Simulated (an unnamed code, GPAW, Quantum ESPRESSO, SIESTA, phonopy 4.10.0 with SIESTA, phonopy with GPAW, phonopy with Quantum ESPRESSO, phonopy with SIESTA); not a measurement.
# ZnS (F-43m): frozen phonons in the unit cell, part 2 of 2

Is this structure of ZnS (F-43m) stable at the zone centre, and do the programs agree?

Quantum ESPRESSO 7.5; DFT PBE, scalar-relativistic, plane waves, SSSP efficiency pseudopotentials (first level; the others are named where they enter).

So far, highest optical zone-centre mode (no LO-TO term) (cm⁻¹): step 5 (force constants by phonopy, Quantum ESPRESSO PBE (own cell)) 261; step 7 (phonopy 4.10.0 with GPAW, cutoff 600 eV, smearing width 0.01 eV, PBE, phonopy 4.10.0 with GPAW) 264.

The database entry behind the starting cell differs from later determinations by our own check (about 0.1 % short), so it need not match the best structure at ambient conditions.

## 9. Forces on displaced atoms, SIESTA PBE TZP

Strictly confined atomic orbitals (TZP) keep the basis small; forces then carry an error of the basis and a ripple from the real-space grid.

This step: DFT PBE, numerical atomic orbitals (TZP), PseudoDojo norm-conserving pseudopotentials converted to PSML (SIESTA 5.4.2).

forces.py

```python
import os
import numpy as np
from ase.io import read, write
from ase.units import Rydberg
from ase.calculators.siesta import Siesta
from ase.calculators.siesta.parameters import Species
from glob import glob

def calculator(label):
    return Siesta(label='siesta', directory=label, command='mpirun -n 2 siesta < PREFIX.fdf > PREFIX.out', xc='PBE', basis_set='TZP',
                  energy_shift=0.002 * Rydberg, mesh_cutoff=800 * Rydberg, spin='non-polarized', pseudo_path=os.path.abspath('pseudo'), symlink_pseudos=True,
                  species=[Species(symbol=e, basis_set='TZP', pseudopotential=e + '.psml') for e in ['Zn', 'S']],
                  fdf_arguments={'kgrid.MonkhorstPack': ['8 0 0 0.0', '0 8 0 0.0', '0 0 8 0.0'], 'SCF.DM.Tolerance': 1e-6, 'MaxSCFIterations': 200, 'SCF.MustConverge': True,
                                 'ElectronicTemperature': '0.01 eV', 'SCF.Mixer.Weight': 0.2, 'SCF.Mixer.History': 8, 'Diag.ParallelOverK': True,
                                 'Grid.CellSampling': ['0.5 0.5 0.0', '0.5 0.0 0.5', '0.0 0.5 0.5']})

forces = []
for name in sorted(glob('POSCAR-*')):
    atoms = read(name, format='vasp')
    atoms.calc = calculator(name.replace('POSCAR', 'disp'))
    forces.append(atoms.get_forces())
    print(name, 'energy', round(atoms.get_potential_energy(), 6), 'eV  largest force', round(float(abs(forces[-1]).max()), 5), 'eV/A', flush=True)
np.save('forces.npy', np.array(forces))
```

POSCAR

```
Zn S 
 1.0000000000000000
    -2.7217758999999995    0.0000000000000000    2.7217758999999986
     0.0000000000000000    2.7217758999999990    2.7217758999999986
    -2.7217758999999999    2.7217758999999999    0.0000000000000000
 Zn  S  
   1   1
Direct
  0.2499999999999999  0.2499999999999999  0.2500000000000001
 -0.0000000000000000  0.0000000000000000 -0.0000000000000000
```

displace.py

```python
import phonopy
from phonopy.interface.calculator import read_crystal_structure, write_supercells_with_displacements

cell, info = read_crystal_structure('POSCAR', interface_mode='vasp')
ph = phonopy.Phonopy(cell, supercell_matrix=[1, 1, 1], primitive_matrix='P')
ph.generate_displacements(distance=0.03)
write_supercells_with_displacements('vasp', ph.supercell, ph.supercells_with_displacements)
ph.save('phonopy_disp.yaml')
print(len(ph.supercells_with_displacements), 'displaced supercells of', len(ph.supercell), 'atoms')
```

The run is started by

```
$ python displace.py
$ python forces.py
```

The program printed:

```text
POSCAR-001 energy -5988.999611 eV  largest force 0.12861 eV/A
POSCAR-002 energy -5988.999612 eV  largest force 0.12837 eV/A
```

Worked out from the results:

- net force left over, by displaced cell: 5.60e-4, 3.50e-4 eV/Å

The largest force component is 0.13 eV/Å.

## 10. Force constants by phonopy, SIESTA PBE TZP

phonons.py

```python
import numpy as np
import phonopy

ph = phonopy.load('phonopy_disp.yaml', produce_fc=False, is_nac=False)
f = np.load('forces.npy')
ph.forces = f - f.mean(axis=1, keepdims=True)
ph.produce_force_constants()
ph.symmetrize_force_constants()
ph.run_qpoints([[0, 0, 0]])
print('THz', np.round(ph.qpoints.frequencies[0], 3))
ph.set_irreps([0, 0, 0], degeneracy_tolerance=0.05)
ph.show_irreps()
```

The run is started by

```
$ python phonons.py
```

The program printed:

```text
THz [-0.     0.     0.     8.288  8.288  8.288]

-------------------------------
  Irreducible representations
-------------------------------
q-point: [0. 0. 0.]
Point group: -43m
Point group at q-point: -43m

Original rotation matrices:

     1         2         3         4         5         6
 --------  --------  --------  --------  --------  --------
  1  0  0  -1 -1 -1   0  1  0   0  0  1   0  0  1   1  0  0
  0  1  0   0  0  1   1  0  0  -1 -1 -1  -1 -1 -1   0  1  0
  0  0  1   1  0  0  -1 -1 -1   0  1  0   1  0  0  -1 -1 -1

     7         8         9        10        11        12
 --------  --------  --------  --------  --------  --------
[...]
13        14        15        16        17        18
 --------  --------  --------  --------  --------  --------
[...]
19        20        21        22        23        24
[...]
Transformation matrix:

-0.500  0.000 -0.500
 0.000  0.500  0.500
 0.500  0.500  0.000

Rotation matrices after transformation matrix:

     E        S4        C2        S4        C2        sgd
[...]
C2        sgd       C3        sgd       C3        S4
[...]
C3        sgd       C3        S4        C3        S4
 --------  --------  --------  --------  --------  --------
[...]
C3        sgd       C3        sgd       C3        S4
 --------  --------  --------  --------  --------  --------
[...]
0  0  1   0  0 -1   0  0 -1   0  0  1   0  0 -1   0  0  1
 -1  0  0   0 -1  0   1  0  0   0  1  0  -1  0  0   0 -1  0

Character table:

  1 (  -0.000): T2
    ( 3,   0.0) ( 1, 180.0) ( 1, 180.0) ( 1, 180.0) ( 1, 180.0) ( 1,   0.0)
    ( 1, 180.0) ( 1,   0.0) ( 0,   0.0) ( 1,   0.0) ( 0,   0.0) ( 1, 180.0)
    ( 0,   0.0) ( 1,   0.0) ( 0,   0.0) ( 1, 180.0) ( 0,   0.0) ( 1, 180.0)
[...]
4 (   8.288): T2
[...]
( 0,   0.0) ( 1,   0.0) ( 0,   0.0) ( 1, 180.0) ( 0,   0.0) ( 1, 180.0)
    ( 0,   0.0) ( 1,   0.0) ( 0,   0.0) ( 1,   0.0) ( 0,   0.0) ( 1, 180.0)
```

Numbers from this step:

```
highest optical zone-centre mode (no LO-TO term) : 276.4 cm⁻¹
lowest optical zone-centre mode                  : 276.4 cm⁻¹
```

No LO-TO term; unit eigenvectors of the mass-weighted matrix. Modes at Γ, with each element's share of the kinetic energy:

```csv
mode,frequency (cm⁻¹),symmetry,Zn %,S %
1,0.0,T2,67,33
2,0.0,T2,67,33
3,0.0,T2,67,33
4,276.4,T2,33,67
5,276.4,T2,33,67
6,276.4,T2,33,67
```

The highest optical mode goes from 261 cm⁻¹ in the first level to 276 cm⁻¹ in the same cell.

## 11. The two compared: Quantum ESPRESSO PBE SSSP efficiency 60 (own cell) and SIESTA PBE TZP

Numbers from this step:

| Item | Value |
| --- | --- |
| root-mean-square difference | 15.76 cm⁻¹ |
| largest difference | 15.76 cm⁻¹ |

Optical modes, paired by symmetry label. Frequencies side by side, by row:

```csv
q (reciprocal lattice),mode,Quantum ESPRESSO PBE SSSP efficiency 60 (own cell) (cm⁻¹),SIESTA PBE TZP (cm⁻¹)
0 0 0,4,260.7,276.4
0 0 0,5,260.7,276.4
0 0 0,6,260.7,276.4
```

The largest difference on the solved modes is 15.8 cm⁻¹, 6.0 % of the first level's highest frequency, on a mode that goes from 261 to 276 cm⁻¹.

## 12. The ladder

Results are set side by side.

Optical modes at the zone centre, no LO-TO term. Levels:

```csv
level,volume (Å³/atom),highest (cm⁻¹),median (cm⁻¹),lowest optical (cm⁻¹),imaginary modes
Quantum ESPRESSO PBE SSSP efficiency 60 (own cell),20.16,260.7,260.7,260.7,0
GPAW PBE 600,20.16,263.6,263.6,263.6,0
SIESTA PBE TZP,20.16,276.4,276.4,276.4,0
```

The highest mode spans 260.7 to 276.4 cm⁻¹ over the rows.

## 13. What came out

```json
{"space group after relaxation": "F-43m", "highest and lowest optical mode, Quantum ESPRESSO PBE SSSP efficiency 60 (own cell)": "261 and 261 cm⁻¹", "highest and lowest optical mode, GPAW PBE 600": "264 and 264 cm⁻¹", "highest and lowest optical mode, SIESTA PBE TZP": "276 and 276 cm⁻¹", "highest optical zone-centre mode (no LO-TO term) (first level)": "260.7 cm⁻¹"}
```

In words: With Quantum ESPRESSO PBE the optical modes of ZnS at the zone centre lie at 261 cm⁻¹, so it is stable at Γ. Without the LO-TO term the highest polar mode is the transverse one. In the first level's cell, GPAW PBE 600 misses Quantum ESPRESSO PBE SSSP efficiency 60 by 1.1 %, and SIESTA PBE TZP, the farthest, misses it by 6.0 % of its highest frequency (root mean square). GPAW PBE 600 and SIESTA PBE TZP stand 4.9 % apart by the same measure. Where modes are paired by rank, a crossing of modes can hide larger changes than these shares show. No row of the table has an imaginary mode at the zone centre; other wavevectors were not solved. No LO-TO term was added to the displaced-cell results, so polar modes near Γ lack their splitting. These are harmonic frequencies at zero temperature: anharmonic shifts and linewidths and thermal expansion are left out.

[Host names and launcher messages were left out of these logs when they were recorded.]

[Logs are printed without paths, hosts, clocks, repeated set-up lines and the standing remarks that a program may print on its own settings, such as how far it seeks lower states.]

[Hosts, paths, dates, database ids (printed as entryN), source tags and the programs' standing remarks are cut or masked in the printed files.]
